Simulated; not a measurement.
# SrAl2S4 (Cccm): V_Al, q = −1

How does the lattice of SrAl2S4 (Cccm) respond to V_Al at charge −1, and which states lie at the filling edge? The model is a cell of 56 host atoms with 1 Al taken out.

Program: an electronic-structure code. Level of theory: plane-wave PAW DFT, PBEsol; relaxation and single points of a defect supercell at fixed charge in a uniform background. Results are calculated unless marked as measured.

## (1) The starting structure

The cell holds 55 atoms: 8 Sr, 15 Al and 32 S. Cell: a = 14.695 Å, b = 11.978 Å, c = 11.937 Å, α = 75.8°, β = 52.2°, γ = 52.0°. It derives from SrAl2S4 (space group Cccm). Nearest the centre at fractional (0.619, 0.381, 0.620): S30 at 2.25 Å, S47 at 2.27 Å, S53 at 2.27 Å, S27 at 2.29 Å, Al13 at 2.95 Å, Al14 at 2.98 Å, S25 at 3.71 Å, Sr4 at 3.76 Å. The cell carries charge −1.

The host's dielectric constants go in as inputs: (5.15, 4.65, 4.64) for the electrons alone, (9.32, 8.46, 7.92) with the ions, computed on the host (DFPT, PBEsol).

The cell's shortest repeat is 11.8 Å.

The run is spin-polarised, with the moment locked to 2 μB.

## (2) Geometry, PBEsol

Each atom starts 0.05 Å or so off its site in a random direction: a symmetric start keeps its symmetry, and would miss off-centre moves and Jahn–Teller distortions. Forces are taken at one point at (¼, ¼, ¼). The cell holds 1 electron more than the neutral one, with a uniform background that keeps it neutral on the whole. The moment is locked at 2 μB to get this spin state; other moments, where tried, are runs of their own.

Contents of qm1_M2.relax/input.yaml:

```yaml
crystal:
  lattice:
    - [0.0, 10.36681709, 10.41477452]
    - [5.91708563, 0.0, 10.41477452]
    - [5.91708563, 10.36681709, 0.0]
  atoms:
    - { symbol: Sr, position: [0.375, 0.875, 0.125] }
    - { symbol: Sr, position: [0.375, 0.875, 0.625] }
    - { symbol: Sr, position: [0.875, 0.375, 0.125] }
    - { symbol: Sr, position: [0.875, 0.375, 0.625] }
    - { symbol: Sr, position: [0.125, 0.625, 0.375] }
    - { symbol: Sr, position: [0.125, 0.625, 0.875] }
    - { symbol: Sr, position: [0.625, 0.125, 0.375] }
    - { symbol: Sr, position: [0.625, 0.125, 0.875] }
    - { symbol: Al, position: [0.11860939, 0.88139061, 0.11981368] }
    - { symbol: Al, position: [0.11860939, 0.88139061, 0.61981368] }
    - { symbol: Al, position: [0.61860939, 0.38139061, 0.11981368] }
    - { symbol: Al, position: [0.38139061, 0.61860939, 0.38018632] }
    - { symbol: Al, position: [0.38139061, 0.61860939, 0.88018632] }
    - { symbol: Al, position: [0.88139061, 0.11860939, 0.38018632] }
    - { symbol: Al, position: [0.88139061, 0.11860939, 0.88018632] }
    - { symbol: Al, position: [0.36981368, 0.13018632, 0.36860939] }
    - { symbol: Al, position: [0.36981368, 0.13018632, 0.86860939] }
    - { symbol: Al, position: [0.86981368, 0.63018632, 0.36860939] }
    - { symbol: Al, position: [0.86981368, 0.63018632, 0.86860939] }
    - { symbol: Al, position: [0.13018632, 0.36981368, 0.13139061] }
    - { symbol: Al, position: [0.13018632, 0.36981368, 0.63139061] }
    - { symbol: Al, position: [0.63018632, 0.86981368, 0.13139061] }
    - { symbol: Al, position: [0.63018632, 0.86981368, 0.63139061] }
    - { symbol: S, position: [0.32363615, 0.67636385, 0.09106717] }
    - { symbol: S, position: [0.32363615, 0.67636385, 0.59106717] }
    - { symbol: S, position: [0.82363615, 0.17636385, 0.09106717] }
    - { symbol: S, position: [0.82363615, 0.17636385, 0.59106717] }
    - { symbol: S, position: [0.17636385, 0.82363615, 0.40893283] }
    - { symbol: S, position: [0.17636385, 0.82363615, 0.90893283] }
    - { symbol: S, position: [0.67636385, 0.32363615, 0.40893283] }
    - { symbol: S, position: [0.67636385, 0.32363615, 0.90893283] }
    - { symbol: S, position: [0.34106717, 0.15893283, 0.07363615] }
    - { symbol: S, position: [0.34106717, 0.15893283, 0.57363615] }
    - { symbol: S, position: [0.84106717, 0.65893283, 0.07363615] }
    - { symbol: S, position: [0.84106717, 0.65893283, 0.57363615] }
    - { symbol: S, position: [0.15893283, 0.34106717, 0.42636385] }
    - { symbol: S, position: [0.15893283, 0.34106717, 0.92636385] }
    - { symbol: S, position: [0.65893283, 0.84106717, 0.42636385] }
    - { symbol: S, position: [0.65893283, 0.84106717, 0.92636385] }
    - { symbol: S, position: [0.41743096, 0.91743096, 0.33256904] }
    - { symbol: S, position: [0.41743096, 0.91743096, 0.83256904] }
    - { symbol: S, position: [0.91743096, 0.41743096, 0.33256904] }
    - { symbol: S, position: [0.91743096, 0.41743096, 0.83256904] }
    - { symbol: S, position: [0.08256904, 0.08256904, 0.16743096] }
    - { symbol: S, position: [0.08256904, 0.08256904, 0.66743096] }
    - { symbol: S, position: [0.58256904, 0.58256904, 0.16743096] }
    - { symbol: S, position: [0.58256904, 0.58256904, 0.66743096] }
    - { symbol: S, position: [0.08256904, 0.58256904, 0.16743096] }
    - { symbol: S, position: [0.08256904, 0.58256904, 0.66743096] }
    - { symbol: S, position: [0.58256904, 0.08256904, 0.16743096] }
    - { symbol: S, position: [0.58256904, 0.08256904, 0.66743096] }
    - { symbol: S, position: [0.41743096, 0.41743096, 0.33256904] }
    - { symbol: S, position: [0.41743096, 0.41743096, 0.83256904] }
    - { symbol: S, position: [0.91743096, 0.91743096, 0.33256904] }
    - { symbol: S, position: [0.91743096, 0.91743096, 0.83256904] }
  host:
    repeats: [1, 1, 1]
    atoms:
      - { symbol: Sr, position: [0.375, 0.875, 0.125] }
      - { symbol: Sr, position: [0.375, 0.875, 0.625] }
      # ... 54 more atoms of the perfect host
total_charge: -1
basis:
  ecutwfc: 420
  xc_grid: 2
hamiltonian:
  xc: pbesol
kpoints:
  mp_grid: { grid: [1, 1, 1], shift: [0.25, 0.25, 0.25] }
magnetization:
  spin_polarized: true
  initial_magnetization: 2
  spin_locking: { lock_magnetization: hard }
scf:
  occupations: { method: fixed }
  max_iter: 100
output:
  forces: true
  charged_corrections:
    epsilon: [5.15, 4.65, 4.64]
    static_epsilon: [9.32, 8.46, 7.92]
    defect_position: [0.619155, 0.380845, 0.62021]
relax:
  f_tol: 0.02
  max_steps: 80
  random_displacement: { amplitude: 0.05, seed: 4405 }
checkpoint:
  write: "../qm1_M2.relax.run"
  compress: false
  write_wavefunctions: true
  write_every: 100000
```

Started as:

```
> dft run input.yaml --threads 8 --pin off --max-ram 22609MiB --backend cpu --events-out ev --progress --plain --runs-dir out
```

Numbers of over 12 decimals in the logs are rounded to 6 here.

The program printed:

```text
[... repeated set-up lines and file paths are left out, and long positions are rounded to six places ...]
Engine: dft, aarch64-unknown-linux-gnu
Pseudopotentials: kind: paw
Pseudopotential: Sr, paw, valence charge 10, recommended cutoff 420 eV (normal), Sr.paw
Pseudopotential: Al, paw, valence charge 3, recommended cutoff 420 eV (normal), Al.paw
Pseudopotential: S, paw, valence charge 6, recommended cutoff 420 eV (normal), S.paw
Functional definition: PBEsol
  exchange = pbesol_x
  correlation = pbesol_c
Crystal: 55 atoms, lattice volume = 1277.713 Å³
Basis set: ecut = 420 eV, 24919 PW (Γ), exchange–correlation on 200×162×160 points (8 copies of the dense FFT grid, shifted against one another)
Bands: 215, of which v1, the nominal top of the filled ones, is band 159 counted from 1 (158 counted from 0)
Symmetry: 1 space group operations
k-points: 1
Non-local potential: Sr, projectors of the file, l = 0: 3, l = 1: 2, l = 2: 2
Non-local potential: Al, projectors of the file, l = 0: 2, l = 1: 2, l = 2: 1
Non-local potential: S, projectors of the file, l = 0: 2, l = 1: 2, l = 2: 2
PAW form: soft (Blöchl's): semilocal exchange-correlation on the pseudo side does not see the compensation charge
PAW frozen core: Sr, regenerated for the run's functional, and the local potential with it (the file was generated under x = pbe(κ = 0.804, μ = 0.219515), c = pbe(β = 0.066725))
PAW frozen core: Al, regenerated for the run's functional, and the local potential with it (the file was generated under x = pbe(κ = 0.804, μ = 0.219515), c = pbe(β = 0.066725))
PAW frozen core: S, regenerated for the run's functional, and the local potential with it (the file was generated under x = pbe(κ = 0.804, μ = 0.219515), c = pbe(β = 0.066725))
PAW one-centre angular grid: Sr, 110 points (default); XC on 64 Gauss nodes
PAW one-centre angular grid: Al, 110 points (default); XC on 64 Gauss nodes
PAW one-centre angular grid: S, 110 points (default); XC on 64 Gauss nodes
Initial density: superposition of atomic densities (chi_scale 0.1, normalization cell, long waves kept (reshape's long-wave potential 0.06 eV rms))
Starting moments: Σ|m| = 2 μB on 55 of 55 sites
Initial wavefunctions: pseudopotential atomic-orbital guess
Functional: x = pbesol(κ = 0.804, μ = 0.123457), c = pbesol(β = 0.046)
SCF iter   1: F=—  HF=-64202.986360 eV  |F-HF|=—  |Δ(HF+E_count)|=         —  Δρ=1.92e-2 (↑1.77e-2 ↓1.92e-2)  dr2=2.71e1  dr2_m=2.23e-1  M=2.000 μB ∫|m|=2.027 μB  β_m=0.30  ethr=3.10e-3  ⟨swp⟩=9.0  Hψ=1576  notcnv=0  defer=98
preconditioner: auto → Resta (q_TF=auto, 2.164 Å⁻¹)  ε∞=4.0  [insulator: Δε(μ)=0.210 eV  Ē_g=9.521 eV  n_scr=192 (ndim 8)  ℏωp=16.6 eV  f_vac=0.000  ε∞_Penn≈4.0]
spin=Collinear: Resta preconditioning applied to the charge; magnetization (m = ρ↑ − ρ↓) channel mixes plain (no charge-response kernel on spin).
SCF iter   2: F=—  HF=-64198.053045 eV  |F-HF|=—  |Δ(HF+E_count)|=    4.93e0  Δρ=1.36e-2 (↑1.27e-2 ↓1.36e-2)  dr2=1.40e1  dr2_m=1.17e-1  M=2.000 μB ∫|m|=2.032 μB  β_m=0.65  ethr=3.10e-3  ⟨swp⟩=3.0  Hψ=757  notcnv=0  defer=107
SCF iter   3: F=—  HF=-64193.453497 eV  |F-HF|=—  |Δ(HF+E_count)|=    4.60e0  Δρ=8.54e-3 (↑2.78e-3 ↓8.54e-3)  dr2=3.71e0  dr2_m=1.52e-1  M=2.000 μB ∫|m|=2.119 μB  β_m=0.55  ethr=3.10e-3  ⟨swp⟩=4.0  Hψ=682  notcnv=0  defer=105
SCF iter   4: F=—  HF=-64192.977948 eV  |F-HF|=—  |Δ(HF+E_count)|=   4.76e-1  Δρ=2.20e-3 (↑1.79e-3 ↓2.20e-3)  dr2=2.08e-1  dr2_m=5.41e-3  M=2.000 μB ∫|m|=2.116 μB  β_m=0.77  ethr=1.17e-3  ⟨swp⟩=3.0  Hψ=650  notcnv=0  defer=107
SCF iter   5: F=—  HF=-64193.028613 eV  |F-HF|=—  |Δ(HF+E_count)|=   5.07e-2  Δρ=2.65e-3 (↑4.31e-4 ↓2.65e-3)  dr2=2.99e-1  dr2_m=1.79e-2  M=2.000 μB ∫|m|=2.133 μB  β_m=0.77  ethr=6.54e-5  ⟨swp⟩=3.5  Hψ=540  notcnv=0  defer=108
SCF iter   6: F=—  HF=-64193.020651 eV  |F-HF|=—  |Δ(HF+E_count)|=   7.96e-3  Δρ=1.46e-3 (↑2.95e-4 ↓1.46e-3)  dr2=1.01e-1  dr2_m=5.19e-3  M=2.000 μB ∫|m|=2.132 μB  β_m=0.63  ethr=6.54e-5  ⟨swp⟩=3.0  Hψ=533  notcnv=0  defer=108
SCF iter   7: F=—  HF=-64193.017642 eV  |F-HF|=—  |Δ(HF+E_count)|=   3.01e-3  Δρ=2.41e-4 (↑1.55e-4 ↓2.41e-4)  dr2=4.28e-3  dr2_m=8.26e-5  M=2.000 μB ∫|m|=2.131 μB  β_m=0.78  ethr=3.17e-5  ⟨swp⟩=3.0  Hψ=530  notcnv=0  defer=108
SCF iter   8: F=—  HF=-64193.023280 eV  |F-HF|=—  |Δ(HF+E_count)|=   5.64e-3  Δρ=1.47e-4 (↑6.14e-5 ↓1.47e-4)  dr2=1.17e-3  dr2_m=5.00e-5  M=2.000 μB ∫|m|=2.132 μB  β_m=0.80  ethr=1.35e-6  ⟨swp⟩=3.0  Hψ=633  notcnv=0  defer=108
SCF iter   9: F=—  HF=-64193.024349 eV  |F-HF|=—  |Δ(HF+E_count)|=   1.07e-3  Δρ=2.97e-5 (↑2.35e-5 ↓2.97e-5)  dr2=7.37e-5  dr2_m=8.85e-7  M=2.000 μB ∫|m|=2.132 μB  β_m=0.88  ethr=3.67e-7  ⟨swp⟩=2.5  Hψ=530  notcnv=0  defer=108
SCF iter  10: F=—  HF=-64193.024537 eV  |F-HF|=—  |Δ(HF+E_count)|=   1.88e-4  Δρ=1.29e-5 (↑8.75e-6 ↓1.29e-5)  dr2=1.18e-5  dr2_m=2.77e-7  M=2.000 μB ∫|m|=2.131 μB  β_m=0.93  ethr=2.32e-8  ⟨swp⟩=2.0  Hψ=629  notcnv=0  defer=108
SCF iter  11: F=—  HF=-64193.024558 eV  |F-HF|=—  |Δ(HF+E_count)|=   2.09e-5  Δρ=6.66e-6 (↑2.81e-6 ↓6.66e-6)  dr2=2.02e-6  dr2_m=1.09e-7  M=2.000 μB ∫|m|=2.131 μB  β_m=0.90  ethr=3.14e-9  ⟨swp⟩=4.0  Hψ=1214  notcnv=0
SCF iter  12: F=-64193.024558 eV  HF=-64193.024558 eV  |F-HF|=8.35e-9  |Δ(HF+E_count)|=   5.11e-7  Δρ=1.34e-6 (↑9.12e-7 ↓1.34e-6)  dr2=9.59e-8  dr2_m=3.32e-9  M=2.000 μB ∫|m|=2.131 μB  ethr=6.34e-10  ⟨swp⟩=3.0  Hψ=925  notcnv=0
SCF 1 converged in 12 iterations: F = -64193.024558 eV  dr2 = 9.59e-8
  greatest PAW one-centre occupation: 0.986 electrons in one spin orbital (limit 2), on the Sr atom at site 2 (counted from 0), in its partial waves of l = 0
relax step   1: F+E_penalty+E_count = -64193.02455823 eV  Δ(F+E_penalty+E_count) = +0.000e0 eV  max|allowed force component| = 1.182e0 eV/Å  Δτ_max = 0.0000 Å  (12 SCF iters, dr2 threshold 1.00e-5 eV, accepted)
[... the SCF cycles and remarks between the steps are left out from here to the last step ...]
relax step   2: F+E_penalty+E_count = -64193.62899985 eV  Δ(F+E_penalty+E_count) = -6.044e-1 eV  max|allowed force component| = 8.037e-1 eV/Å  Δτ_max = 0.1946 Å  (7 SCF iters, dr2 threshold 8.74e-5 eV, accepted)
relax step   3: F+E_penalty+E_count = -64193.75941344 eV  Δ(F+E_penalty+E_count) = -1.304e-1 eV  max|allowed force component| = 1.302e-1 eV/Å  Δτ_max = 0.0693 Å  (8 SCF iters, dr2 threshold 4.04e-5 eV, accepted)
relax step   4: F+E_penalty+E_count = -64193.77414788 eV  Δ(F+E_penalty+E_count) = -1.473e-2 eV  max|allowed force component| = 4.096e-2 eV/Å  Δτ_max = 0.0310 Å  (8 SCF iters, dr2 threshold 1.06e-6 eV, accepted)
relax step   5: F+E_penalty+E_count = -64193.77394481 eV  Δ(F+E_penalty+E_count) = +2.031e-4 eV  max|allowed force component| = 2.784e-2 eV/Å  Δτ_max = 0.0276 Å  (8 SCF iters, rejected (line search))
SCF iter   1: F=—  HF=-64193.773716 eV  |F-HF|=—  |Δ(HF+E_count)|=         —  Δρ=2.27e-4 (↑1.59e-4 ↓2.27e-4)  dr2=1.13e-3  dr2_m=1.43e-4  M=2.000 μB ∫|m|=2.135 μB  β_m=0.30  ethr=4.13e-6  ⟨swp⟩=5.5  Hψ=808  notcnv=0  defer=108
SCF iter   2: F=—  HF=-64193.773707 eV  |F-HF|=—  |Δ(HF+E_count)|=   9.06e-6  Δρ=1.58e-4 (↑1.18e-4 ↓1.58e-4)  dr2=4.95e-4  dr2_m=7.13e-5  M=2.000 μB ∫|m|=2.135 μB  β_m=0.53  ethr=3.56e-7  ⟨swp⟩=2.0  Hψ=544  notcnv=0  defer=107
SCF iter   3: F=—  HF=-64193.773733 eV  |F-HF|=—  |Δ(HF+E_count)|=   2.66e-5  Δρ=1.02e-4 (↑4.99e-5 ↓1.02e-4)  dr2=3.77e-4  dr2_m=2.87e-5  M=2.000 μB ∫|m|=2.135 μB  β_m=0.54  ethr=1.56e-7  ⟨swp⟩=2.0  Hψ=594  notcnv=0  defer=101
SCF iter   4: F=—  HF=-64193.773721 eV  |F-HF|=—  |Δ(HF+E_count)|=   1.20e-5  Δρ=1.23e-5 (↑1.00e-5 ↓1.23e-5)  dr2=5.70e-6  dr2_m=3.72e-7  M=2.000 μB ∫|m|=2.135 μB  β_m=0.63  ethr=1.19e-7  ⟨swp⟩=2.0  Hψ=532  notcnv=0  defer=98
SCF iter   5: F=—  HF=-64193.774811 eV  |F-HF|=—  |Δ(HF+E_count)|=   1.09e-3  Δρ=1.27e-5 (↑4.45e-6 ↓1.27e-5)  dr2=7.16e-6  dr2_m=4.18e-7  M=2.000 μB ∫|m|=2.135 μB  β_m=0.63  ethr=1.79e-9  ⟨swp⟩=2.0  Hψ=620  notcnv=0  defer=98
SCF iter   6: F=—  HF=-64193.774810 eV  |F-HF|=—  |Δ(HF+E_count)|=   3.50e-7  Δρ=2.11e-6 (↑1.97e-6 ↓2.11e-6)  dr2=2.06e-7  dr2_m=1.44e-8  M=2.000 μB ∫|m|=2.135 μB  β_m=0.69  ethr=1.79e-9  ⟨swp⟩=2.0  Hψ=534  notcnv=0  defer=98
iter 7 did not close the SCF: its close was put off for a magnetic moment that had not settled (scf_convergence_deferred on its scf_iter line)
SCF iter   7: F=-64193.774811 eV  HF=-64193.774811 eV  |F-HF|=1.40e-8  |Δ(HF+E_count)|=   9.80e-8  Δρ=6.68e-7 (↑6.04e-7 ↓6.68e-7)  dr2=1.85e-8  dr2_m=1.21e-9  M=2.000 μB ∫|m|=2.135 μB  β_m=0.80  ethr=3.14e-11  ⟨swp⟩=4.0  Hψ=1088  notcnv=0
SCF iter   8: F=-64193.774811 eV  HF=-64193.774811 eV  |F-HF|=2.03e-9  |Δ(HF+E_count)|=   1.71e-8  Δρ=2.15e-7 (↑1.81e-7 ↓2.15e-7)  dr2=2.74e-9  dr2_m=8.72e-11  M=2.000 μB ∫|m|=2.135 μB  ethr=5.83e-12  ⟨swp⟩=2.0  Hψ=1092  notcnv=0
SCF 6 converged in 8 iterations: F = -64193.774811 eV  dr2 = 2.74e-9
relax step   6: F+E_penalty+E_count = -64193.77481057 eV  Δ(F+E_penalty+E_count) = -6.627e-4 eV  max|allowed force component| = 1.095e-2 eV/Å  Δτ_max = 0.0108 Å  (8 SCF iters, accepted)
NSCF: frozen V_eff on 1 k-points
the band table was solved once a step of the walk had ended and its energy, with any forces and stress, was formed, with the checks that follow a solve (2401 applications of the Hamiltonian). They found nothing against the state; [...]
SCF converged after 8 iterations
Stability checked in part: among states of this total moment the steps that led to this state did not find it unstable. No probe was made; neither looks for a lower state of another moment (fixed_total_moment; see scf.lower_state_search)
Magnetization: 2.0000 μB (160.0000 up, 158.0000 down)
Absolute magnetization: 2.1324 μB (∫|ρ↑−ρ↓|, with the PAW one-centre terms)
Spin contamination: 0.0052 ħ² per cell (⟨S²⟩ above its minimum at these occupations)
Per-site moments (μB) at R_I (Å): [(0.000616184, 1.266826), (0.000981848, 1.248994), (0.0030967, 1.250983), [... 52 left out ...]
Free energy (F): -64193.774811 eV
Harris-Foulkes:  -64193.774811 eV  (|F-HF|=2.03e-9)
Internal energy: -64193.774811 eV  (E = F + TS)
E sigma→0 (E₀):  -64193.774811 eV
Fermi energy:    4.722743 (↑ 4.524878, ↓ 4.722743) eV
--- Per-component energies (eV) ---
  E_band       = -1026.087080
  E_kinetic    = 5765.021801
  E_local      = -10345.851982  (includes V_loc(G=0)·N_el)
  E_nonlocal   = 2694.933485
  E_hartree    = 2983.869174
  E_xc         = -5066.269822
  E_vxc        = -4559.025659  (∫ρ·V_xc dr)
  E_paw        = -46673.033717  (= ΣΔE_a)
  E_vpaw       = -548.903122  (= ΣTr[D̂ρ^β])
  E_aug_tail   = 0.000002  (compensation charges beyond the density's cutoff)
  E_ewald      = -13555.787993
  E_core_change = 3.344242  (= ΣΔE_core)
  E_smearing   = -0.000000  (= −TS)
  E_closure    = -0.000000  (closes the sum)
  E_deformation_potential = -12.093208  (in the stress; not in F)
  Σ components = -64193.774811   (vs F -64193.774811, Δ=0.00e0)
--- Forces (eV/Å), atoms counted from 1 ---
  atom   1  Sr    -0.00040288    -0.00331273    -0.00175346
  atom   2  Sr    -0.00187208     0.00137624     0.00312284
  [... 1 atom left out ...]
  atom   4  Sr     0.00158512    -0.00410344    -0.00379711
  [... 3 atoms left out ...]
  atom   8  Sr     0.00096841    -0.00282495     0.00563397
  [... 4 atoms left out ...]
  atom  13  Al    -0.01095151     0.00874227     0.00297114
  atom  14  Al     0.00503075    -0.00480483     0.00417527
  [... 10 atoms left out ...]
  atom  25  S      0.00420333     0.00247179    -0.00236227
  [... 1 atom left out ...]
  atom  27  S     -0.00230345    -0.00376309    -0.00287749
  [... 2 atoms left out ...]
  atom  30  S      0.00274260     0.00260780    -0.00070718
  [... 11 atoms left out ...]
  atom  42  S      0.00224956    -0.00442132     0.00667595
  [... 4 atoms left out ...]
  atom  47  S     -0.00011463    -0.00277167    -0.00183310
  [... 5 atoms left out ...]
  atom  53  S      0.00009959    -0.00386108     0.00091312
  [... 2 atoms left out ...]
  max |Σ_I F_I| component: 1.82e-5 eV/Å
--- Charged-cell corrections in eV (Makov–Payne, q = -1.000 e, ε = [9.320, 8.460, 7.920]) ---
  F (periodic)     = -64193.774811  (uncorrected; the corrections below are reported, never added to it)
  E_corr1          = +0.223219  (monopole, q²α_M/2ε̄L, of the cell on which ε is isotropic)
  F Makov-Payne    = -64193.551592  (F + E_corr1; no measured alignment; for a localised charge, not one spread in a band: unchecked)
  no potential alignment in this run, which stands beside a crystal: run the host's input off dft write-host-input, and read the two finished runs by dft place-levels (neither reads a slab, a wire or a sheet, whose cell leaves a vacuum)
--- Band table (eV) ---
  k-point 0 ↑: bands = ["-29.3335", "-29.3250", "-29.2554", "-29.2450", [... 207 left out ...] "10.4965", "10.5750", "10.6169", "10.6372"]
  k-point 0 ↓: bands = ["-29.3331", "-29.3246", "-29.2535", "-29.2432", [... 207 left out ...] "10.5182", "10.5940", "10.6291", "10.6493"]
--- Relaxed structure (6 steps of the walk, 5 accepted, 0 SCFs on fresh bases) ---
  F+E_penalty+E_count = -64193.77481057 eV   max|allowed force component| = 1.095e-2 eV/Å
  atoms:
    - { symbol: Sr, position: [0.375660, 0.874146, 0.123774] }
    - { symbol: Sr, position: [0.376524, 0.869917, 0.626173] }
    [... 1 atom left out ...]
    - { symbol: Sr, position: [0.864494, 0.375246, 0.624681] }
    [... 3 atoms left out ...]
    - { symbol: Sr, position: [0.624470, 0.134968, 0.864843] }
    [... 4 atoms left out ...]
    - { symbol: Al, position: [0.382552, 0.617360, 0.877988] }
    - { symbol: Al, position: [0.884463, 0.115744, 0.380808] }
    [... 10 atoms left out ...]
    - { symbol: S, position: [0.319457, 0.680058, 0.592918] }
    [... 1 atom left out ...]
    - { symbol: S, position: [0.835891, 0.164033, 0.585140] }
    [... 2 atoms left out ...]
    - { symbol: S, position: [0.684171, 0.315986, 0.413063] }
    [... 11 atoms left out ...]
    - { symbol: S, position: [0.919996, 0.416330, 0.329439] }
    [... 4 atoms left out ...]
    - { symbol: S, position: [0.576212, 0.586862, 0.671047] }
    [... 5 atoms left out ...]
    - { symbol: S, position: [0.409819, 0.424421, 0.838393] }
    [... 2 atoms left out ...]
```

Elapsed: 88 s, on 8 threads of Arm Neoverse V2, shared host; peak memory 3.2 GiB; 11 min of CPU time.

The steps of the relaxation:

```tsv
step	energy less that of the first step (eV)	largest force component (eV/Å)
1	0.0000	1.1825
2	-0.6044	0.8037
3	-0.7349	0.1302
4	-0.7496	0.0410
5	-0.7494	0.0278
6	-0.7503	0.0110
```

Relaxation step 5 was tried and not accepted.

The atoms that moved most (Å, from the sites as typed, ahead of the random displacement, the mean shift of all atoms taken out):

```tsv
atom	dx	dy	dz	length
Sr4	-0.001	-0.112	-0.104	0.152
Sr8	-0.002	-0.110	0.101	0.150
S27	-0.108	0.066	0.002	0.127
S30	-0.021	0.124	0.005	0.126
Sr7	0.034	0.057	0.044	0.079
S53	0.075	-0.018	-0.003	0.078
Sr3	0.032	0.056	-0.041	0.077
S47	0.046	-0.028	-0.018	0.057
```

The largest force component ends at 0.0110 eV/Å, within the tolerance of 0.02 eV/Å. The energy fell by 0.75 eV, counted from the randomly displaced start.

Neighbours of the ideal centre at the end:

```tsv
atom	distance (Å)
S30	2.176
S47	2.280
S53	2.321
S27	2.410
Al13	2.933
Al14	2.999
Sr4	3.604
Sr8	3.611
```

(Part 1 of 2 ends here.)

[Logs are printed without paths, hosts, clocks, repeated set-up lines and the standing remarks that a program may print on its own settings, such as how far it seeks lower states.]

[Hosts, paths, dates, database ids (printed as entryN), source tags and the programs' standing remarks are cut or masked in the printed files.]

[A defect's name tells the site on which it was built; relaxed atoms can leave that site.]

[For some hosts the program warned that the k-mesh of the response run may be too coarse for force constants and the static dielectric constant; such warnings are not shown here.]
